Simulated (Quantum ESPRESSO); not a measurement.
# Collinear magnetic orders of NiPSe3 with Quantum ESPRESSO, part 2 of 3

Wanted: the moments of NiPSe3 and the energy of each order that was tried.

Quantum ESPRESSO 7.5; PBE with U = 6 eV on Ni d (ortho-atomic projectors); plane waves with GBRV 1.5 PBE potentials, no spin-orbit coupling.

So far, absolute magnetization (μB): step 2 (run 1 (ferro ++)) 4.13.

## (3) Run 2, typed as antiferro q=(0,1/2,0) +−+−

This order needs a doubled cell of 20 atoms. The wavevector q is in fractions of the reciprocal vectors of the crystal's primitive cell, as the cells of these inputs are built from it; moments change sign between cells as cos(2π q·R).

pw.in reads:

```
&CONTROL
  calculation = 'scf'
  prefix = 'pwscf'
  outdir = './tmp'
  pseudo_dir = './pseudo'
  disk_io = 'nowf'
/
&SYSTEM
  ibrav = 0
  celldm(1) = 8
  nat = 20
  ntyp = 4
  ecutwfc = 40
  ecutrho = 280
  nbnd = 105
  occupations = 'smearing'
  smearing = 'fd'
  degauss = 0.00734986
  nspin = 2
  starting_magnetization(1) = 0.1111
  starting_magnetization(2) = -0.1111
  starting_magnetization(3) = 0
  starting_magnetization(4) = 0
/
&ELECTRONS
  conv_thr = 4d-08
  electron_maxstep = 150
  mixing_beta = 0.3
/
ATOMIC_SPECIES
Ni1    58.6934 ni_pbe_v1.4.uspp.F.UPF
Ni2    58.6934 ni_pbe_v1.4.uspp.F.UPF
P      30.9738 p_pbe_v1.5.uspp.F.UPF
Se     78.9710 se_pbe_v1.uspp.F.UPF
CELL_PARAMETERS alat
   0.7275873130345   -1.2610132980997    0.0000000000000
   1.4551746260690    2.5220265961994    0.0000000000000
  -0.4836572129840    0.0000000000000    1.5644662278394
ATOMIC_POSITIONS crystal
Ni1     0.3333510000    0.3333245000    0.0000000000
Ni2     0.3333510000    0.8333245000    0.0000000000
Ni1     0.6666490000    0.1666755000    0.0000000000
Ni2     0.6666490000    0.6666755000    0.0000000000
P       0.9435870000    0.4717935000    0.8307960000
P       0.9435870000    0.9717935000    0.8307960000
P       0.0564130000    0.0282065000    0.1692040000
P       0.0564130000    0.5282065000    0.1692040000
Se      0.2815500000    0.1407750000    0.7688510000
Se      0.2815500000    0.6407750000    0.7688510000
Se      0.7184500000    0.3592250000    0.2311490000
Se      0.7184500000    0.8592250000    0.2311490000
Se      0.9227560000    0.2822270000    0.7689520000
Se      0.9227560000    0.7822270000    0.7689520000
Se      0.5644540000    0.4613780000    0.7689520000
Se      0.5644540000    0.9613780000    0.7689520000
Se      0.0772440000    0.2177730000    0.2310480000
Se      0.0772440000    0.7177730000    0.2310480000
Se      0.4355460000    0.0386220000    0.2310480000
Se      0.4355460000    0.5386220000    0.2310480000
K_POINTS automatic
6 3 4 0 0 0
HUBBARD {ortho-atomic}
U Ni1-3d 6.0000
U Ni2-3d 6.0000
```

On the command line:

```bash
$ OMP_NUM_THREADS=1 mpirun -n 8 pw.x -nk 8 -in pw.in > pw.out
```

Log:

```text
[banner, memory and clock lines left out]
Program PWSCF v.7.5 starts

     Message from routine setup:
     using ibrav=0 with symmetry is DISCOURAGED, use correct ibrav instead

     bravais-lattice index     =            0
     lattice parameter (alat)  =       8.0000  a.u.
     unit-cell volume          =    2939.6859 (a.u.)^3
     number of atoms/cell      =           20
     number of atomic types    =            4
     number of electrons       =       164.00
     number of Kohn-Sham states=          105
     kinetic-energy cutoff     =      40.0000  Ry
     charge density cutoff     =     280.0000  Ry
     scf convergence threshold =      4.0E-08
     mixing beta               =       0.3000
     number of iterations used =            8  plain     mixing
     Exchange-correlation= SLA  PW   PBE  PBE
                           (   1   4   3   4   0   0   0)
     Hubbard projectors: ortho-atomic
     Hubbard parameters of DFT+U (Dudarev formulation) in eV:
     U(Ni1-3d) =  6.0000
     U(Ni2-3d) =  6.0000

     Internal variables: lda_plus_u =T, lda_plus_u_kind = 0

     Internal variables: orbital_resolved =F, hub_pot_fix =F, apply_U = F

     celldm(1)=   8.000000  celldm(2)=   0.000000  celldm(3)=   0.000000
     celldm(4)=   0.000000  celldm(5)=   0.000000  celldm(6)=   0.000000

     crystal axes: (cart. coord. in units of alat)
               a(1) = (   0.727587  -1.261013   0.000000 )
               a(2) = (   1.455175   2.522027   0.000000 )
               a(3) = (  -0.483657   0.000000   1.564466 )

     reciprocal axes: (cart. coord. in units 2 pi/alat)
               b(1) = (  0.687203 -0.396507  0.212450 )
               b(2) = (  0.343601  0.198253  0.106225 )
               b(3) = ( -0.000000  0.000000  0.639196 )

     PseudoPot. # 1 for Ni read from file:
     ni_pbe_v1.4.uspp.F.UPF
     Pseudo is Ultrasoft + core correction, Zval = 18.0

     PseudoPot. # 2 for Ni read from file:
     ni_pbe_v1.4.uspp.F.UPF
     Pseudo is Ultrasoft + core correction, Zval = 18.0

     PseudoPot. # 3 for P  read from file:
     p_pbe_v1.5.uspp.F.UPF
     Pseudo is Ultrasoft + core correction, Zval =  5.0

     PseudoPot. # 4 for Se read from file:
     se_pbe_v1.uspp.F.UPF
     Pseudo is Ultrasoft + core correction, Zval =  6.0

     atomic species   valence    mass     pseudopotential
     Ni1              18.00    58.69340     Ni( 1.00)
     Ni2              18.00    58.69340     Ni( 1.00)
     P                 5.00    30.97380     P ( 1.00)
     Se                6.00    78.97100     Se( 1.00)

     Starting magnetic structure
     atomic species   magnetization
     Ni1             0.111
     Ni2            -0.111
     P               0.000
     Se              0.000

      2 Sym. Ops., with inversion, found ( 1 have fractional translation)

   Cartesian axes

     site n.     atom                  positions (alat units)
         1        Ni1    tau(   1) = (   0.7275873   0.4202932   0.0000000  )
         2        Ni2    tau(   2) = (   1.4551746   1.6813065   0.0000000  )
         3        Ni1    tau(   3) = (   0.7275873  -0.4202932   0.0000000  )
         4        Ni2    tau(   4) = (   1.4551746   0.8407201   0.0000000  )
         5        P      tau(   5) = (   0.9712634   0.0000000   1.2997523  )
         6        P      tau(   6) = (   1.6988507   1.2610133   1.2997523  )
         7        P      tau(   7) = (   0.0002540  -0.0000000   0.2647139  )
         8        P      tau(   8) = (   0.7278413   1.2610133   0.2647139  )
         9        Se     tau(   9) = (   0.0378441   0.0000000   1.2028414  )
        10        Se     tau(  10) = (   0.7654314   1.2610133   1.2028414  )
        11        Se     tau(  11) = (   0.9336733   0.0000000   0.3616248  )
        12        Se     tau(  12) = (   1.6612606   1.2610133   0.3616248  )
        13        Se     tau(  13) = (   0.7101659  -0.4518236   1.2029994  )
        14        Se     tau(  14) = (   1.4377533   0.8091897   1.2029994  )
        15        Se     tau(  15) = (   0.7101659   0.4518236   1.2029994  )
        16        Se     tau(  16) = (   1.4377533   1.7128369   1.2029994  )
        17        Se     tau(  17) = (   0.2613515   0.4518236   0.3614668  )
        18        Se     tau(  18) = (   0.9889388   1.7128369   0.3614668  )
        19        Se     tau(  19) = (   0.2613515  -0.4518236   0.3614668  )
        20        Se     tau(  20) = (   0.9889388   0.8091897   0.3614668  )

     number of k points=    38  Fermi-Dirac smearing, width (Ry)=  0.0073
                       cart. coord. in units 2pi/alat
        k(    1) = (   0.0000000   0.0000000   0.0000000), wk =   0.0138889
        k(    2) = (   0.0000000   0.0000000   0.1597989), wk =   0.0277778
        k(    3) = (   0.0000000   0.0000000  -0.3195978), wk =   0.0138889
        k(    4) = (   0.1145338   0.0660844   0.0354083), wk =   0.0277778
        k(    5) = (   0.1145338   0.0660844   0.1952072), wk =   0.0277778
        [... 33 further k-points ...]

     Dense  grid:   232445 G-vectors     FFT dimensions: (  64, 128,  72)

     Smooth grid:   100523 G-vectors     FFT dimensions: (  48,  96,  54)

     Check: negative core charge=   -0.000002
     Generating pointlists ...
[...]
=================== HUBBARD OCCUPATIONS ===================
     ------------------------ ATOM    1 ------------------------
     Tr[ns(  1)] (up, down, total) =   5.00000  3.00000  8.00000
     Atomic magnetic moment for atom   1 =   2.00000
     [... lines left out ...]
     ------------------------ ATOM    2 ------------------------
     Tr[ns(  2)] (up, down, total) =   3.00000  5.00000  8.00000
     Atomic magnetic moment for atom   2 =  -2.00000
     [... lines left out ...]
     ------------------------ ATOM    3 ------------------------
     Tr[ns(  3)] (up, down, total) =   5.00000  3.00000  8.00000
     Atomic magnetic moment for atom   3 =   2.00000
     [... lines left out ...]
     ------------------------ ATOM    4 ------------------------
     Tr[ns(  4)] (up, down, total) =   3.00000  5.00000  8.00000
     Atomic magnetic moment for atom   4 =  -2.00000
     [... lines left out ...]
     Number of occupied Hubbard levels =   32.0000

     Atomic wfc used for Hubbard projectors are orthogonalized

     Starting wfcs are  116 randomized atomic wfcs

     Self-consistent Calculation

     iteration #  1     ecut=    40.00 Ry     beta= 0.30
     Davidson diagonalization with overlap
     ethr =  1.00E-02,  avg # of iterations =  3.1

     =================== HUBBARD OCCUPATIONS ===================
     ------------------------ ATOM    1 ------------------------
     Tr[ns(  1)] (up, down, total) =   4.40543  0.85064  5.25607
     Atomic magnetic moment for atom   1 =   3.55479
     [... lines left out ...]
     ------------------------ ATOM    2 ------------------------
     Tr[ns(  2)] (up, down, total) =   0.85071  4.40509  5.25580
     Atomic magnetic moment for atom   2 =  -3.55438
     [... lines left out ...]
     ------------------------ ATOM    3 ------------------------
     Tr[ns(  3)] (up, down, total) =   4.40543  0.85064  5.25607
     Atomic magnetic moment for atom   3 =   3.55479
     [... lines left out ...]
     ------------------------ ATOM    4 ------------------------
     Tr[ns(  4)] (up, down, total) =   0.85071  4.40509  5.25580
     Atomic magnetic moment for atom   4 =  -3.55438
     [... lines left out ...]
     Number of occupied Hubbard levels =   21.0237

     total energy              =   -1939.86512424 Ry
     estimated scf accuracy    <      53.07632655 Ry

     total magnetization       =     0.00 Bohr mag/cell
     absolute magnetization    =    15.30 Bohr mag/cell

     iteration #  2     ecut=    40.00 Ry     beta= 0.30
     Davidson diagonalization with overlap
     ethr =  1.00E-02,  avg # of iterations =  3.0

     total energy              =   -1954.69438876 Ry
     estimated scf accuracy    <      53.92930920 Ry

     total magnetization       =     0.00 Bohr mag/cell
     absolute magnetization    =     0.71 Bohr mag/cell

     [... further iterations left out ...]

     iteration # 21     ecut=    40.00 Ry     beta= 0.30
     Davidson diagonalization with overlap
     ethr =  5.75E-11,  avg # of iterations =  2.2

     total energy              =   -1958.01159728 Ry
     estimated scf accuracy    <       0.00000008 Ry

     total magnetization       =    -0.00 Bohr mag/cell
     absolute magnetization    =     7.33 Bohr mag/cell

     iteration # 22     ecut=    40.00 Ry     beta= 0.30
     Davidson diagonalization with overlap
     ethr =  4.70E-11,  avg # of iterations =  2.0

     Magnetic moment per site  (integrated on atomic sphere of radius R)
     atom   1 (R=0.244)  charge= 16.5523  magn=  1.3927
     atom   2 (R=0.244)  charge= 16.5523  magn= -1.3927
     atom   3 (R=0.244)  charge= 16.5523  magn=  1.3927
     atom   4 (R=0.244)  charge= 16.5523  magn= -1.3927
     atom   5 (R=0.218)  charge=  2.5209  magn=  0.0001
     atom   6 (R=0.218)  charge=  2.5209  magn= -0.0001
     atom   7 (R=0.218)  charge=  2.5209  magn=  0.0001
     atom   8 (R=0.218)  charge=  2.5209  magn= -0.0001
     atom   9 (R=0.219)  charge=  2.9998  magn=  0.0521
     atom  10 (R=0.219)  charge=  2.9998  magn= -0.0521
     atom  11 (R=0.219)  charge=  2.9998  magn=  0.0521
     atom  12 (R=0.219)  charge=  2.9998  magn= -0.0521
     atom  13 (R=0.219)  charge=  2.9990  magn=  0.0540
     atom  14 (R=0.219)  charge=  2.9990  magn= -0.0540
     atom  15 (R=0.219)  charge=  2.9993  magn=  0.0004
     atom  16 (R=0.219)  charge=  2.9993  magn= -0.0004
     atom  17 (R=0.219)  charge=  2.9990  magn=  0.0540
     atom  18 (R=0.219)  charge=  2.9990  magn= -0.0540
     atom  19 (R=0.219)  charge=  2.9993  magn=  0.0004
     atom  20 (R=0.219)  charge=  2.9993  magn= -0.0004

     End of self-consistent calculation

     =================== HUBBARD OCCUPATIONS ===================
     ------------------------ ATOM    1 ------------------------
     Tr[ns(  1)] (up, down, total) =   4.93542  3.55429  8.48971
     Atomic magnetic moment for atom   1 =   1.38112
     [... lines left out ...]
     ------------------------ ATOM    2 ------------------------
     Tr[ns(  2)] (up, down, total) =   3.55429  4.93542  8.48971
     Atomic magnetic moment for atom   2 =  -1.38112
     [... lines left out ...]
     ------------------------ ATOM    3 ------------------------
     Tr[ns(  3)] (up, down, total) =   4.93542  3.55429  8.48971
     Atomic magnetic moment for atom   3 =   1.38112
     [... lines left out ...]
     ------------------------ ATOM    4 ------------------------
     Tr[ns(  4)] (up, down, total) =   3.55429  4.93542  8.48971
     Atomic magnetic moment for atom   4 =  -1.38112
     [... lines left out ...]
     Number of occupied Hubbard levels =   33.9588

     [... lines left out ...]
     the Fermi energy is     7.1396 ev

!    total energy              =   -1958.01159744 Ry
     estimated scf accuracy    <       0.00000001 Ry
     smearing contrib. (-TS)   =      -0.00023351 Ry
     internal energy E=F+TS    =   -1958.01136393 Ry

     The total energy is F=E-TS. E is the sum of the following terms:
     one-electron contribution =   -1605.86869139 Ry
     hartree contribution      =     867.52975011 Ry
     xc contribution           =    -522.75664774 Ry
     ewald contribution        =    -697.40317409 Ry
     Hubbard energy            =       0.48739918 Ry

     total magnetization       =    -0.00 Bohr mag/cell
     absolute magnetization    =     7.33 Bohr mag/cell

     convergence has been achieved in  22 iterations
```

Elapsed: 29 min, on 8 MPI ranks of Arm Neoverse N1, shared host; peak memory 5.1 GiB.

Spin moment in the atom's sphere by atom:

```
atom  spin moment in the atom's sphere (μB)
 Ni1                                   1.39
 Ni2                                  -1.39
 Ni3                                   1.39
 Ni4                                  -1.39
  P5                                   0.00
  P6                                   0.00
  P7                                   0.00
  P8                                   0.00
 Se9                                   0.05
Se10                                  -0.05
Se11                                   0.05
Se12                                  -0.05
Se13                                   0.05
Se14                                  -0.05
Se15                                   0.00
Se16                                   0.00
Se17                                   0.05
Se18                                  -0.05
Se19                                   0.00
Se20                                   0.00
```

Read from the output:

```yaml
smearing_term_ts: 0.003177 eV
magnetization: 0 μB
absolute_magnetization: 7.328 μB
final_state: antiferromagnetic
```

## (4) Run 3, typed as antiferro +−

pw.in reads:

```
&CONTROL
  calculation = 'scf'
  prefix = 'pwscf'
  outdir = './tmp'
  pseudo_dir = './pseudo'
  disk_io = 'nowf'
/
&SYSTEM
  ibrav = 0
  celldm(1) = 8
  nat = 10
  ntyp = 4
  ecutwfc = 40
  ecutrho = 280
  nbnd = 55
  occupations = 'smearing'
  smearing = 'fd'
  degauss = 0.00734986
  nspin = 2
  starting_magnetization(1) = 0.1111
  starting_magnetization(2) = -0.1111
  starting_magnetization(3) = 0
  starting_magnetization(4) = 0
/
&ELECTRONS
  conv_thr = 2d-08
  electron_maxstep = 150
  mixing_beta = 0.3
/
ATOMIC_SPECIES
Ni1    58.6934 ni_pbe_v1.4.uspp.F.UPF
Ni2    58.6934 ni_pbe_v1.4.uspp.F.UPF
P      30.9738 p_pbe_v1.5.uspp.F.UPF
Se     78.9710 se_pbe_v1.uspp.F.UPF
CELL_PARAMETERS alat
   0.7275873130345   -1.2610132980997    0.0000000000000
   0.7275873130345    1.2610132980997    0.0000000000000
  -0.4836572129840    0.0000000000000    1.5644662278394
ATOMIC_POSITIONS crystal
Ni1     0.3333510000    0.6666490000    0.0000000000
Ni2     0.6666490000    0.3333510000    0.0000000000
P       0.9435870000    0.9435870000    0.8307960000
P       0.0564130000    0.0564130000    0.1692040000
Se      0.2815500000    0.2815500000    0.7688510000
Se      0.7184500000    0.7184500000    0.2311490000
Se      0.9227560000    0.5644540000    0.7689520000
Se      0.5644540000    0.9227560000    0.7689520000
Se      0.0772440000    0.4355460000    0.2310480000
Se      0.4355460000    0.0772440000    0.2310480000
K_POINTS automatic
6 6 4 0 0 0
HUBBARD {ortho-atomic}
U Ni1-3d 6.0000
U Ni2-3d 6.0000
```

Log:

```text
     [... lines left out ...]
Program PWSCF v.7.5 starts
     [... lines left out ...]
     number of atoms/cell      =           10
     [... lines left out ...]
     number of electrons       =        82.00
     number of Kohn-Sham states=           55
     kinetic-energy cutoff     =      40.0000  Ry
     charge density cutoff     =     280.0000  Ry
     scf convergence threshold =      2.0E-08
     [... lines left out ...]
      2 Sym. Ops. (no inversion) found
     [... lines left out ...]
     number of k points=    47  Fermi-Dirac smearing, width (Ry)=  0.0073
     [... lines left out ...]
     iteration # 22     ecut=    40.00 Ry     beta= 0.30
     [... lines left out ...]
     Magnetic moment per site  (integrated on atomic sphere of radius R)
     atom   1 (R=0.244)  charge= 16.5502  magn=  1.3988
     atom   2 (R=0.244)  charge= 16.5502  magn= -1.3988
     atom   3 (R=0.218)  charge=  2.5210  magn=  0.0000
     atom   4 (R=0.218)  charge=  2.5210  magn=  0.0000
     atom   5 (R=0.219)  charge=  3.0003  magn= -0.0000
     atom   6 (R=0.219)  charge=  3.0003  magn= -0.0000
     atom   7 (R=0.219)  charge=  2.9994  magn=  0.0004
     atom   8 (R=0.219)  charge=  2.9994  magn= -0.0004
     atom   9 (R=0.219)  charge=  2.9994  magn= -0.0004
     atom  10 (R=0.219)  charge=  2.9994  magn=  0.0004
     [... lines left out ...]
     Tr[ns(  1)] (up, down, total) =   4.93557  3.54969  8.48527
     [... lines left out ...]
     Tr[ns(  2)] (up, down, total) =   3.54971  4.93557  8.48528
     [... lines left out ...]
     the Fermi energy is     7.1671 ev
!    total energy              =    -979.00443208 Ry
     estimated scf accuracy    <          8.5E-09 Ry
     smearing contrib. (-TS)   =      -0.00012681 Ry
     [... lines left out ...]
     total magnetization       =     0.00 Bohr mag/cell
     absolute magnetization    =     3.53 Bohr mag/cell
     convergence has been achieved in  22 iterations
```

Wall time 6.4 min (8 MPI ranks); peak memory 2.2 GiB; 51 min of CPU time.

Spin moment in the atom's sphere by atom:

```
atom  spin moment in the atom's sphere (μB)
 Ni1                                   1.40
 Ni2                                  -1.40
  P3                                   0.00
  P4                                   0.00
 Se5                                   0.00
 Se6                                   0.00
 Se7                                   0.00
 Se8                                   0.00
 Se9                                   0.00
Se10                                   0.00
```

Numbers from this step:

```yaml
smearing_term_ts: 0.001725 eV
magnetization: 0 μB
absolute_magnetization: 3.528 μB
final_state: antiferromagnetic
```

(Part 2 of 3 ends here.)

[Logs and program files are shortened in this print: banners, set-up blocks, solver, clock and traceback lines can be left out without a mark of their own.]

[Logs are printed without paths, hosts, clocks, repeated set-up lines and the standing remarks that a program may print on its own settings, such as how far it seeks lower states.]

[Hosts, paths, dates, database ids (printed as entryN), source tags and the programs' standing remarks are cut or masked in the printed files.]

[Where a cell is said to come from a database of computed structures, the database is the Materials Project.]
